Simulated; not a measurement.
# MgF2 (P4_2/mnm): Au_Mg, q = 0

One charge state (0) of a substitutional impurity in MgF2 (P4_2/mnm), run in a cell of 72 host atoms with 1 Mg taken out and 1 Au put in.

Method: plane-wave PAW DFT, PBEsol; relaxation and single points of a defect supercell.

**1. Starting point**

The cell holds 72 atoms: 23 Mg, 48 F and 1 Au. Cell: a = 9.279 Å, b = 9.279 Å, c = 9.191 Å, α = 90.0°, β = 90.0°, γ = 90.0°. It derives from MgF2 (space group P4_2/mnm). Nearest the centre at fractional (0.500, 0.500, 0.667): Au68 at 0.00 Å, F15 at 1.99 Å, F71 at 1.99 Å, F28 at 2.00 Å, F54 at 2.00 Å, F34 at 2.00 Å, F48 at 2.00 Å, Mg62 at 3.06 Å.

As a file:

```xyz
72
Lattice="9.2787 0.0000 0.0000 0.0000 9.2787 0.0000 0.0000 0.0000 9.1909" Properties=species:S:1:pos:R:3 pbc="T T T"
Mg    2.3197    2.3197    1.5318
Mg    0.0000    0.0000    0.0000
F     3.2315    3.2315    0.0000
F     3.7276    0.9118    1.5318
F     1.4079    1.4079    0.0000
F     0.9118    3.7276    1.5318
Mg    2.3197    2.3197    4.5955
Mg    0.0000    0.0000    3.0636
F     3.2315    3.2315    3.0636
F     3.7276    0.9118    4.5955
F     1.4079    1.4079    3.0636
F     0.9118    3.7276    4.5955
Mg    2.3197    2.3197    7.6591
Mg    0.0000    0.0000    6.1273
F     3.2315    3.2315    6.1273
F     3.7276    0.9118    7.6591
F     1.4079    1.4079    6.1273
F     0.9118    3.7276    7.6591
Mg    2.3197    6.9591    1.5318
Mg    0.0000    4.6394    0.0000
F     3.2315    7.8709    0.0000
F     3.7276    5.5512    1.5318
F     1.4079    6.0472    0.0000
F     0.9118    8.3669    1.5318
Mg    2.3197    6.9591    4.5955
Mg    0.0000    4.6394    3.0636
F     3.2315    7.8709    3.0636
F     3.7276    5.5512    4.5955
F     1.4079    6.0472    3.0636
F     0.9118    8.3669    4.5955
Mg    2.3197    6.9591    7.6591
Mg    0.0000    4.6394    6.1273
F     3.2315    7.8709    6.1273
F     3.7276    5.5512    7.6591
F     1.4079    6.0472    6.1273
F     0.9118    8.3669    7.6591
Mg    6.9591    2.3197    1.5318
Mg    4.6394    0.0000    0.0000
F     7.8709    3.2315    0.0000
F     8.3669    0.9118    1.5318
F     6.0472    1.4079    0.0000
F     5.5512    3.7276    1.5318
Mg    6.9591    2.3197    4.5955
Mg    4.6394    0.0000    3.0636
F     7.8709    3.2315    3.0636
F     8.3669    0.9118    4.5955
F     6.0472    1.4079    3.0636
F     5.5512    3.7276    4.5955
Mg    6.9591    2.3197    7.6591
Mg    4.6394    0.0000    6.1273
F     7.8709    3.2315    6.1273
F     8.3669    0.9118    7.6591
F     6.0472    1.4079    6.1273
F     5.5512    3.7276    7.6591
Mg    6.9591    6.9591    1.5318
Mg    4.6394    4.6394    0.0000
F     7.8709    7.8709    0.0000
F     8.3669    5.5512    1.5318
F     6.0472    6.0472    0.0000
F     5.5512    8.3669    1.5318
Mg    6.9591    6.9591    4.5955
Mg    4.6394    4.6394    3.0636
F     7.8709    7.8709    3.0636
F     8.3669    5.5512    4.5955
F     6.0472    6.0472    3.0636
F     5.5512    8.3669    4.5955
Mg    6.9591    6.9591    7.6591
Au    4.6394    4.6394    6.1273
F     7.8709    7.8709    6.1273
F     8.3669    5.5512    7.6591
F     6.0472    6.0472    6.1273
F     5.5512    8.3669    7.6591
```

The host's dielectric constants go in as inputs: (2.03, 2.03, 2.06) for the electrons alone, (5.73, 5.73, 4.84) with the ions, from a response run on this crystal (DFPT, PBEsol) at that run's own cell.

The cell's shortest repeat is 9.2 Å.

The run is spin-polarised, with the moment locked to 1 μB.

**2. Relaxing the atoms, PBEsol**

Random displacements of about 0.05 Å break the site symmetry at the start, so that the relaxation can reach a distorted minimum if there is one. Forces are taken at one point at (¼, ¼, ¼). The electron count is odd, so at least one spin is unpaired; this run locks the moment at 1 μB.

Input file q0_M1.relax/input.yaml:

```yaml
crystal:
  lattice:
    - [4.63936861, 0.0, 0.0]
    - [0.0, 4.63936861, 0.0]
    - [0.0, 0.0, 3.06364118]
  atoms:
    - { symbol: Mg, position: [0.5, 0.5, 0.5] }
    - { symbol: Mg, position: [0.0, 0.0, 0.0] }
    - { symbol: F, position: [0.69653738, 0.69653738, 0.0] }
    - { symbol: F, position: [0.80346262, 0.19653738, 0.5] }
    - { symbol: F, position: [0.30346262, 0.30346262, 0.0] }
    - { symbol: F, position: [0.19653738, 0.80346262, 0.5] }
  supercell: [2, 2, 3]
  defects: [{ substitution: { at: 67, symbol: Au } }]
basis:
  ecutwfc: 420
  xc_grid: 2
hamiltonian:
  xc: pbesol
  pseudopotentials: { kind: paw, paw: { folder: soft_1 }, xc_functional: pbe }
kpoints:
  mp_grid: { grid: [1, 1, 1], shift: [0.25, 0.25, 0.25] }
magnetization:
  spin_polarized: true
  initial_magnetization: 1
  spin_locking: { lock_magnetization: hard }
scf:
  occupations: { method: fixed }
  max_iter: 60
output:
  forces: true
  charged_corrections: { epsilon: [2.03, 2.03, 2.06], static_epsilon: [5.73, 5.73, 4.84] }
relax:
  f_tol: 0.02
  max_steps: 80
  random_displacement: { amplitude: 0.05, seed: 6371 }
checkpoint:
  write: "../q0_M1.relax.run"
  compress: false
  write_wavefunctions: true
  write_every: 100000
```

Command:

```console
> dft run input.yaml --threads 4 --pin off --max-ram 15073MiB --backend cpu --events-out ev --progress --plain --runs-dir out
```

Numbers of over 12 decimals in the logs are rounded to 6 here.

Output:

```text
[... repeated set-up lines and file paths are left out, and long positions are rounded to six places ...]
Engine: dft, aarch64-unknown-linux-gnu
Pseudopotentials: kind: paw
Pseudopotential: Mg, paw, valence charge 10, recommended cutoff 420 eV (normal), soft_1/Mg.paw
Pseudopotential: F, paw, valence charge 7, recommended cutoff 420 eV (normal), soft_1/F.paw
Pseudopotential: Au, paw, valence charge 19, recommended cutoff 420 eV (normal), soft_1/Au.paw
Functional definition: PBEsol
  exchange = pbesol_x
  correlation = pbesol_c
Crystal: 72 atoms, lattice volume = 791.292 Å³
Basis set: ecut = 420 eV, 15483 PW (Γ), exchange–correlation on 128×128×128 points (8 copies of the dense FFT grid, shifted against one another)
Bands: 365, of which v1, the nominal top of the filled ones, is band 293 counted from 1 (292 counted from 0)
Symmetry: 1 space group operations
k-points: 1
Non-local potential: Mg, projectors of the file, l = 0: 3, l = 1: 2, l = 2: 1
Non-local potential: F, projectors of the file, l = 0: 2, l = 1: 2, l = 2: 1
Non-local potential: Au, projectors of the file, l = 0: 3, l = 1: 2, l = 2: 2, l = 3: 1
PAW form: soft (Blöchl's): semilocal exchange-correlation on the pseudo side does not see the compensation charge
PAW frozen core: Mg, regenerated for the run's functional, and the local potential with it (the file was generated under x = pbe(κ = 0.804, μ = 0.219515), c = pbe(β = 0.066725))
PAW frozen core: F, regenerated for the run's functional, and the local potential with it (the file was generated under x = pbe(κ = 0.804, μ = 0.219515), c = pbe(β = 0.066725))
PAW frozen core: Au, regenerated for the run's functional, and the local potential with it (the file was generated under x = pbe(κ = 0.804, μ = 0.219515), c = pbe(β = 0.066725))
PAW one-centre angular grid: Mg, 110 points (default); XC on 64 Gauss nodes
PAW one-centre angular grid: F, 110 points (default); XC on 64 Gauss nodes
PAW one-centre angular grid: Au, 590 points (default); XC on 64 Gauss nodes
Initial density: superposition of atomic densities (chi_scale 0.1, normalization cell, long waves kept (reshape's long-wave potential 0.10 eV rms))
Starting moments: Σ|m| = 1 μB on 72 of 72 sites
Initial wavefunctions: pseudopotential atomic-orbital guess
Functional: x = pbesol(κ = 0.804, μ = 0.123457), c = pbesol(β = 0.046)
SCF iter   1: F=—  HF=-95539.681716 eV  |F-HF|=—  |Δ(HF+E_count)|=         —  Δρ=5.94e-2 (↑5.81e-2 ↓5.94e-2)  dr2=7.28e1  dr2_m=4.65e-1  M=1.000 μB ∫|m|=1.081 μB  β_m=0.30  ethr=3.10e-3  ⟨swp⟩=5.0  Hψ=2172  notcnv=0  defer=138
preconditioner: auto → Resta (q_TF=auto, 2.594 Å⁻¹)  ε∞=3.1  [insulator: Δε(μ)=0.103 eV  Ē_g=18.171 eV  n_scr=250 (ndim 8)  ℏωp=26.2 eV  f_vac=0.006  ε∞_Penn≈3.1]
spin=Collinear: Resta preconditioning applied to the charge; magnetization (m = ρ↑ − ρ↓) channel mixes plain (no charge-response kernel on spin).
SCF iter   2: F=—  HF=-95522.862716 eV  |F-HF|=—  |Δ(HF+E_count)|=    1.68e1  Δρ=3.67e-2 (↑3.38e-2 ↓3.67e-2)  dr2=2.88e1  dr2_m=4.73e-1  M=1.000 μB ∫|m|=1.069 μB  β_m=0.48  ethr=3.10e-3  ⟨swp⟩=2.0  Hψ=1328  notcnv=0  defer=136
SCF iter   3: F=—  HF=-95515.952017 eV  |F-HF|=—  |Δ(HF+E_count)|=    6.91e0  Δρ=2.49e-2 (↑1.23e-2 ↓2.49e-2)  dr2=6.93e0  dr2_m=7.01e-1  M=1.000 μB ∫|m|=1.065 μB  β_m=0.50  ethr=3.10e-3  ⟨swp⟩=2.5  Hψ=1351  notcnv=0  defer=140
SCF iter   4: F=—  HF=-95514.578945 eV  |F-HF|=—  |Δ(HF+E_count)|=    1.37e0  Δρ=1.35e-2 (↑5.37e-3 ↓1.35e-2)  dr2=1.43e0  dr2_m=3.11e-1  M=1.000 μB ∫|m|=1.063 μB  β_m=0.67  ethr=1.19e-3  ⟨swp⟩=2.0  Hψ=1205  notcnv=0  defer=139
SCF iter   5: F=—  HF=-95514.433873 eV  |F-HF|=—  |Δ(HF+E_count)|=   1.45e-1  Δρ=1.66e-2 (↑2.58e-3 ↓1.66e-2)  dr2=8.51e-1  dr2_m=4.90e-1  M=1.000 μB ∫|m|=1.050 μB  β_m=0.56  ethr=2.44e-4  ⟨swp⟩=2.5  Hψ=1280  notcnv=0  defer=140
SCF iter   6: F=—  HF=-95514.377359 eV  |F-HF|=—  |Δ(HF+E_count)|=   5.65e-2  Δρ=1.31e-2 (↑1.18e-3 ↓1.31e-2)  dr2=5.82e-1  dr2_m=2.98e-1  M=1.000 μB ∫|m|=1.061 μB  β_m=0.49  ethr=1.46e-4  ⟨swp⟩=2.0  Hψ=1133  notcnv=0  defer=141
SCF iter   7: F=—  HF=-95514.355092 eV  |F-HF|=—  |Δ(HF+E_count)|=   2.23e-2  Δρ=1.10e-2 (↑1.05e-3 ↓1.10e-2)  dr2=4.10e-1  dr2_m=2.12e-1  M=1.000 μB ∫|m|=1.062 μB  β_m=0.42  ethr=9.95e-5  ⟨swp⟩=2.0  Hψ=962  notcnv=0  defer=140
SCF iter   8: F=—  HF=-95514.375306 eV  |F-HF|=—  |Δ(HF+E_count)|=   2.02e-2  Δρ=1.07e-2 (↑5.06e-4 ↓1.07e-2)  dr2=3.72e-1  dr2_m=2.07e-1  M=1.000 μB ∫|m|=1.060 μB  β_m=0.59  ethr=7.00e-5  ⟨swp⟩=2.0  Hψ=867  notcnv=0  defer=141
SCF iter   9: F=—  HF=-95514.354290 eV  |F-HF|=—  |Δ(HF+E_count)|=   2.10e-2  Δρ=9.67e-3 (↑3.49e-4 ↓9.67e-3)  dr2=2.97e-1  dr2_m=1.69e-1  M=1.000 μB ∫|m|=1.048 μB  β_m=0.72  ethr=6.36e-5  ⟨swp⟩=2.0  Hψ=867  notcnv=0  defer=138
SCF iter  10: F=—  HF=-95514.366028 eV  |F-HF|=—  |Δ(HF+E_count)|=   1.17e-2  Δρ=9.87e-3 (↑2.41e-4 ↓9.87e-3)  dr2=3.03e-1  dr2_m=1.78e-1  M=1.000 μB ∫|m|=1.052 μB  β_m=0.60  ethr=5.07e-5  ⟨swp⟩=2.0  Hψ=598  notcnv=0  defer=137
SCF iter  11: F=—  HF=-95514.364989 eV  |F-HF|=—  |Δ(HF+E_count)|=   1.04e-3  Δρ=1.00e-2 (↑1.28e-4 ↓1.00e-2)  dr2=3.11e-1  dr2_m=1.83e-1  M=1.000 μB ∫|m|=1.051 μB  β_m=0.80  ethr=5.07e-5  ⟨swp⟩=1.0  Hψ=594  notcnv=0  defer=136
SCF iter  12: F=—  HF=-95514.359197 eV  |F-HF|=—  |Δ(HF+E_count)|=   5.79e-3  Δρ=1.02e-2 (↑5.45e-5 ↓1.02e-2)  dr2=3.26e-1  dr2_m=1.88e-1  M=1.000 μB ∫|m|=1.060 μB  β_m=0.60  ethr=5.07e-5  ⟨swp⟩=1.0  Hψ=594  notcnv=0  defer=136
SCF iter  13: F=—  HF=-95514.358588 eV  |F-HF|=—  |Δ(HF+E_count)|=   6.09e-4  Δρ=9.74e-3 (↑3.17e-5 ↓9.74e-3)  dr2=3.00e-1  dr2_m=1.72e-1  M=1.000 μB ∫|m|=1.054 μB  β_m=0.38  ethr=5.07e-5  ⟨swp⟩=1.0  Hψ=782  notcnv=0  defer=136
SCF iter  14: F=—  HF=-95514.355930 eV  |F-HF|=—  |Δ(HF+E_count)|=   2.66e-3  Δρ=1.05e-2 (↑1.53e-5 ↓1.05e-2)  dr2=3.48e-1  dr2_m=2.00e-1  M=1.000 μB ∫|m|=1.050 μB  β_m=0.69  ethr=5.07e-5  ⟨swp⟩=1.0  Hψ=594  notcnv=0  defer=136
SCF iter  15: F=-95514.336428 eV  HF=-95514.356449 eV  |F-HF|=2.00e-2  |Δ(HF+E_count)|=   5.20e-4  Δρ=3.45e-3 (↑1.89e-5 ↓3.45e-3)  dr2=3.76e-2  dr2_m=2.16e-2  M=1.000 μB ∫|m|=1.041 μB  β_m=0.47  ethr=5.07e-5  ⟨swp⟩=1.0  Hψ=594  notcnv=0  defer=136
SCF iter  16: F=-95514.339475 eV  HF=-95514.356969 eV  |F-HF|=1.75e-2  |Δ(HF+E_count)|=   5.20e-4  Δρ=3.21e-3 (↑1.54e-5 ↓3.21e-3)  dr2=3.27e-2  dr2_m=1.87e-2  M=1.000 μB ∫|m|=1.042 μB  β_m=0.74  ethr=6.44e-6  ⟨swp⟩=1.0  Hψ=594  notcnv=0  defer=136
[...]
at 1 of the mixer's solves, the last at iteration 14, it left a direction of its history that read negative out of its fit and stepped the other way along it
SCF 1 converged in 30 iterations: F = -95514.356939 eV  dr2 = 2.12e-8
  greatest PAW one-centre occupation: 1.000 electrons in one spin orbital (limit 2), on the Au atom at site 67 (counted from 0), in its partial waves of l = 0
relax step   1: F+E_penalty+E_count = -95514.35693932 eV  Δ(F+E_penalty+E_count) = +0.000e0 eV  max|allowed force component| = 4.437e0 eV/Å  Δτ_max = 0.0000 Å  (30 SCF iters, dr2 threshold 1.00e-5 eV, accepted)
[... the SCF cycles and remarks between the steps are left out from here to the last step ...]
relax step   2: F+E_penalty+E_count = -95517.17456611 eV  Δ(F+E_penalty+E_count) = -2.818e0 eV  max|allowed force component| = 1.258e0 eV/Å  Δτ_max = 0.1682 Å  (37 SCF iters, dr2 threshold 1.00e-4 eV, accepted)
relax step   3: F+E_penalty+E_count = -95517.92769666 eV  Δ(F+E_penalty+E_count) = -7.531e-1 eV  max|allowed force component| = 4.733e-1 eV/Å  Δτ_max = 0.2000 Å  (7 SCF iters, dr2 threshold 9.89e-5 eV, accepted)
relax step   4: F+E_penalty+E_count = -95517.97810033 eV  Δ(F+E_penalty+E_count) = -5.040e-2 eV  max|allowed force component| = 3.559e-1 eV/Å  Δτ_max = 0.0926 Å  (6 SCF iters, dr2 threshold 1.80e-5 eV, accepted)
relax step   5: F+E_penalty+E_count = -95518.04806853 eV  Δ(F+E_penalty+E_count) = -6.997e-2 eV  max|allowed force component| = 1.012e-1 eV/Å  Δτ_max = 0.1241 Å  (8 SCF iters, dr2 threshold 1.79e-5 eV, accepted)
relax step   6: F+E_penalty+E_count = -95518.05264474 eV  Δ(F+E_penalty+E_count) = -4.576e-3 eV  max|allowed force component| = 2.521e-2 eV/Å  Δτ_max = 0.0173 Å  (6 SCF iters, dr2 threshold 8.28e-7 eV, accepted)
SCF iter   1: F=—  HF=-95518.051023 eV  |F-HF|=—  |Δ(HF+E_count)|=         —  Δρ=1.70e-4 (↑1.44e-4 ↓1.70e-4)  dr2=2.84e-4  dr2_m=1.18e-5  M=1.000 μB ∫|m|=1.078 μB  β_m=0.30  ethr=8.97e-7  ⟨swp⟩=4.0  Hψ=1399  notcnv=0  defer=141
SCF iter   2: F=—  HF=-95518.050990 eV  |F-HF|=—  |Δ(HF+E_count)|=   3.36e-5  Δρ=1.20e-4 (↑1.02e-4 ↓1.20e-4)  dr2=1.43e-4  dr2_m=5.94e-6  M=1.000 μB ∫|m|=1.078 μB  β_m=0.65  ethr=4.86e-8  ⟨swp⟩=1.0  Hψ=782  notcnv=0  defer=134
SCF iter   3: F=—  HF=-95518.050963 eV  |F-HF|=—  |Δ(HF+E_count)|=   2.68e-5  Δρ=1.87e-5 (↑1.50e-5 ↓1.87e-5)  dr2=4.92e-6  dr2_m=1.61e-7  M=1.000 μB ∫|m|=1.078 μB  β_m=0.59  ethr=2.44e-8  ⟨swp⟩=2.0  Hψ=1141  notcnv=0  defer=134
SCF iter   4: F=—  HF=-95518.052900 eV  |F-HF|=—  |Δ(HF+E_count)|=   1.94e-3  Δρ=4.90e-6 (↑4.77e-6 ↓4.90e-6)  dr2=3.72e-7  dr2_m=3.10e-9  M=1.000 μB ∫|m|=1.078 μB  β_m=0.70  ethr=8.41e-10  ⟨swp⟩=2.0  Hψ=993  notcnv=0  defer=134
iter 5 did not close the SCF: its close was put off for a magnetic moment that had not settled (scf_convergence_deferred on its scf_iter line)
SCF iter   5: F=-95518.052900 eV  HF=-95518.052900 eV  |F-HF|=4.67e-8  |Δ(HF+E_count)|=   1.63e-7  Δρ=2.74e-6 (↑1.94e-6 ↓2.74e-6)  dr2=9.58e-8  dr2_m=4.06e-9  M=1.000 μB ∫|m|=1.078 μB  β_m=0.67  ethr=1.71e-11  ⟨swp⟩=4.0  Hψ=2244  notcnv=0
SCF iter   6: F=-95518.052900 eV  HF=-95518.052900 eV  |F-HF|=3.49e-9  |Δ(HF+E_count)|=   2.47e-9  Δρ=6.75e-7 (↑6.36e-7 ↓6.75e-7)  dr2=1.04e-8  dr2_m=1.19e-10  M=1.000 μB ∫|m|=1.078 μB  ethr=1.64e-11  ⟨swp⟩=2.0  Hψ=1866  notcnv=0
SCF 7 converged in 6 iterations: F = -95518.052900 eV  dr2 = 1.04e-8
relax step   7: F+E_penalty+E_count = -95518.05290039 eV  Δ(F+E_penalty+E_count) = -2.557e-4 eV  max|allowed force component| = 5.955e-3 eV/Å  Δτ_max = 0.0028 Å  (6 SCF iters, accepted)
NSCF: frozen V_eff on 1 k-points
the band table was solved once a step of the walk had ended and its energy, with any forces and stress, was formed, with the checks that follow a solve (3015 applications of the Hamiltonian). They found nothing against the state; [...]
SCF converged after 6 iterations
Stability checked in part: among states of this total moment the steps that led to this state did not find it unstable. No probe was made; neither looks for a lower state of another moment (fixed_total_moment; see scf.lower_state_search)
Magnetization: 1.0000 μB (293.0000 up, 292.0000 down)
Absolute magnetization: 1.0747 μB (∫|ρ↑−ρ↓|, with the PAW one-centre terms)
Spin contamination: 0.0016 ħ² per cell (⟨S²⟩ above its minimum at these occupations)
Per-site moments (μB) at R_I (Å): [(-2.4193963804226644e-6, 0.819716), (1.8447966156071904e-7, 0.815271), (-5.95747214375317e-6, 0.820358), [... 69 left out ...]
Free energy (F): -95518.052900 eV
Harris-Foulkes:  -95518.052900 eV  (|F-HF|=3.49e-9)
Internal energy: -95518.052900 eV  (E = F + TS)
E sigma→0 (E₀):  -95518.052900 eV
Fermi energy:    4.863820 (↑ 4.681265, ↓ 4.863820) eV
--- Per-component energies (eV) ---
  E_band       = -9863.894681
  E_kinetic    = 11756.986326
  E_local      = -66978.051105  (includes V_loc(G=0)·N_el)
  E_nonlocal   = 8799.585994
  E_hartree    = 23605.289313
  E_xc         = -4492.767736
  E_vxc        = -5787.449667  (∫ρ·V_xc dr)
  E_paw        = -25775.009344  (= ΣΔE_a)
  E_vpaw       = -4865.576690  (= ΣTr[D̂ρ^β])
  E_aug_tail   = 0.030879  (compensation charges beyond the density's cutoff)
  E_ewald      = -42437.817835
  E_core_change = 3.700608  (= ΣΔE_core)
  E_smearing   = -0.000000  (= −TS)
  E_closure    = -0.000000  (closes the sum)
  Σ components = -95518.052900   (vs F -95518.052900, Δ=0.00e0)
--- Forces (eV/Å), atoms counted from 1 ---
  atom   1  Mg    -0.00004912    -0.00006309     0.00012581
  atom   2  Mg    -0.00028297     0.00041837     0.00031018
  [... 12 atoms left out ...]
  atom  15  F     -0.00367180    -0.00370512    -0.00003859
  [... 12 atoms left out ...]
  atom  28  F      0.00116502    -0.00109019     0.00018900
  [... 5 atoms left out ...]
  atom  34  F     -0.00152852     0.00149485     0.00085714
  atom  35  F      0.00034681    -0.00068880     0.00051796
  [... 12 atoms left out ...]
  atom  48  F      0.00147658    -0.00141194    -0.00032599
  [... 5 atoms left out ...]
  atom  54  F     -0.00202745     0.00148242    -0.00018218
  [... 1 atom left out ...]
  atom  56  Mg     0.00151164    -0.00150774    -0.00595559
  [... 5 atoms left out ...]
  atom  62  Mg    -0.00160381     0.00165260     0.00582725
  [... 5 atoms left out ...]
  atom  68  Au    -0.00004335    -0.00098658     0.00004293
  [... 2 atoms left out ...]
  atom  71  F      0.00376833     0.00394318     0.00005515
  [... 1 atom left out ...]
  max |Σ_I F_I| component: 2.88e-5 eV/Å
--- Band table (eV) ---
  k-point 0 ↑: bands = ["-99.5933", "-68.0280", "-68.0279", "-68.0271", [... 357 left out ...] "18.1254", "18.2020", "18.2455", "18.2759"]
  k-point 0 ↓: bands = ["-99.2004", "-68.0277", "-68.0276", "-68.0268", [... 357 left out ...] "18.1291", "18.2049", "18.2496", "18.2821"]
--- Relaxed structure (7 steps of the walk, 7 accepted, 0 SCFs on fresh bases) ---
  F+E_penalty+E_count = -95518.05290039 eV   max|allowed force component| = 5.955e-3 eV/Å
  atoms:
    - { symbol: Mg, position: [0.250655, 0.250971, 0.166802] }
    - { symbol: Mg, position: [-0.000258, 0.000813, 0.001597] }
    [... 12 atoms left out ...]
    - { symbol: F, position: [0.340825, 0.341166, 0.666808] }
    [... 12 atoms left out ...]
    - { symbol: F, position: [0.387839, 0.612698, 0.462078] }
    [... 5 atoms left out ...]
    - { symbol: F, position: [0.397408, 0.603162, 0.851693] }
    - { symbol: F, position: [0.152807, 0.652299, 0.665912] }
    [... 12 atoms left out ...]
    - { symbol: F, position: [0.602826, 0.397721, 0.481926] }
    [... 5 atoms left out ...]
    - { symbol: F, position: [0.612413, 0.388184, 0.871526] }
    [... 1 atom left out ...]
    - { symbol: Mg, position: [0.502347, 0.498213, 0.006437] }
    [... 5 atoms left out ...]
    - { symbol: Mg, position: [0.497898, 0.502657, 0.327173] }
    [... 5 atoms left out ...]
    - { symbol: Au, position: [0.500111, 0.500455, 0.666806] }
    [... 2 atoms left out ...]
    - { symbol: F, position: [0.659417, 0.659713, 0.666810] }
    [... 1 atom left out ...]
```

It took 4.7 min on 4 threads of Arm Neoverse V1, shared host; peak memory 3.2 GiB.

Relaxation path:

```tsv
step	energy less that of the first step (eV)	largest force component (eV/Å)
1	0.0000	4.4372
2	-2.8176	1.2581
3	-3.5708	0.4733
4	-3.6212	0.3559
5	-3.6911	0.1012
6	-3.6957	0.0252
7	-3.6960	0.0060
```

The atoms that moved most (Å, from the sites as typed, ahead of the random displacement, the mean shift of all atoms taken out):

```tsv
atom	dx	dy	dz	length
F28	-0.130	0.130	-0.350	0.395
F54	0.130	-0.130	0.350	0.395
F34	-0.041	0.041	0.167	0.177
F48	0.041	-0.041	-0.167	0.177
F29	-0.102	0.074	-0.037	0.131
F39	0.102	-0.074	0.037	0.131
F41	0.074	-0.102	0.037	0.131
F27	-0.074	0.102	-0.037	0.131
```

The largest force component ends at 0.0060 eV/Å, within the tolerance of 0.02 eV/Å. The energy fell by 3.70 eV, counted from the randomly displaced start.

Neighbours of Au68 at the end:

```tsv
atom	distance (Å)
F71	2.090
F15	2.090
F34	2.169
F48	2.169
F28	2.390
F54	2.390
Mg56	3.122
Mg62	3.122
```

(Part 1 of 2 ends here.)

[Logs are printed without paths, hosts, clocks, repeated set-up lines and the standing remarks that a program may print on its own settings, such as how far it seeks lower states.]

[Hosts, paths, dates, database ids (printed as entryN), source tags and the programs' standing remarks are cut or masked in the printed files.]

[A defect's name tells the site on which it was built; relaxed atoms can leave that site.]

[For some hosts the program warned that the k-mesh of the response run may be too coarse for force constants and the static dielectric constant; such warnings are not shown here.]
